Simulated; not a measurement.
# La3AlN (Pm-3m): heat capacity C_V against temperature, fitted and tested on a withheld row

System: La3AlN (Pm-3m), 3 La, 1 Al and 1 N in the cell. Cell as run: a = 5.027, b = 5.027, c = 5.027 Å, angles 90.0, 90.0, 90.0°, 5 atoms. From the study “La3AlN (Pm-3m): phonons and vibrational spectra”.

Method: DFT PBEsol, scalar-relativistic, plane waves, PAW; PAW set soft_1. Settings shared by all rows: cutoff 420 eV, 8×8×8 k-mesh, 2×2×2 q-mesh, Methfessel-Paxton occupations, smearing width 0.2 eV, PAW set soft 1. The program's warnings: eigensolver not converged. The phonon runs are without spin polarisation, although the cell has an odd electron count. Spin-orbit coupling is left out, which can matter for the heavy elements here. A phonon run warned that its eigensolver left some bands unconverged in a pass. These are harmonic frequencies at zero temperature: anharmonic shifts, linewidths and thermal expansion are left out.

Harmonic thermodynamic functions per atom, from the density of states. Interpolated from a 2×2×2 q mesh.

Results; the value marked ? is withheld:

```
temperature (K)  heat capacity C_V (J/mol-atom/K)
              0                              0.00
             50                             10.02
            100                             17.05
            200                             21.98
            300                                 ?
            400                             24.09
            500                             24.38
            600                             24.55
            700                             24.65
            800                             24.72
            900                             24.76
           1000                             24.80
```

Fit the rows given and predict the heat capacity C_V at temperature = 300 K.

**Law.** At high temperature the harmonic heat capacity approaches 3R as C_V = 3R (1 − Θ²/20T² + b/T⁴), a parabola in 1/T², with Θ the second-moment Debye temperature. Only rows above 0.85 × 3R are used. In symbols, C_V = c0 + c1 w + c2 w², w = 10⁴/T², with heat capacity C_V in J/mol-atom/K.

**Fit.** Least squares on 8 rows gives c0 = 24.9371, c1 = -14.1957 and c2 = 9.4697.

```
temperature (K)         w  computed     fit  computed − fit
            200      0.25     21.98  21.980           0.000
            400    0.0625     24.09  24.087           0.003
            500      0.04     24.38  24.384          -0.004
            600  0.027778     24.55  24.550           0.000
            700  0.020408     24.65  24.651          -0.001
            800  0.015625     24.72  24.718           0.002
            900  0.012346     24.76  24.763          -0.003
           1000      0.01     24.80  24.796           0.004
```

The intercept, 24.94, stands against 3R = 24.94 J/(mol K). From the linear term, Θ = √(−20 × 10⁴ c1 / c0) = 337 K.

**Prediction.** At temperature = 300 K, w = 0.11111, so the law predicts 23.477 J/mol-atom/K. The computed value is 23.48 J/mol-atom/K, within one unit of its last digit of the prediction. The row lies between fitted rows, so this is an interpolation. The miss is of the size of the rounding of the printed values.

Cost of the run (DFPT phonons, PBEsol, La3AlN, 5 atoms, k-mesh 8×8×8, cutoff 420 eV, q-mesh 2×2×2): 6.7 min of wall time on 4 threads of Arm Neoverse V1, shared host.

[Logs are printed without paths, hosts, clocks, repeated set-up lines and the standing remarks that a program may print on its own settings, such as how far it seeks lower states.]

[Hosts, paths, dates, database ids (printed as entryN), source tags and the programs' standing remarks are cut or masked in the printed files.]
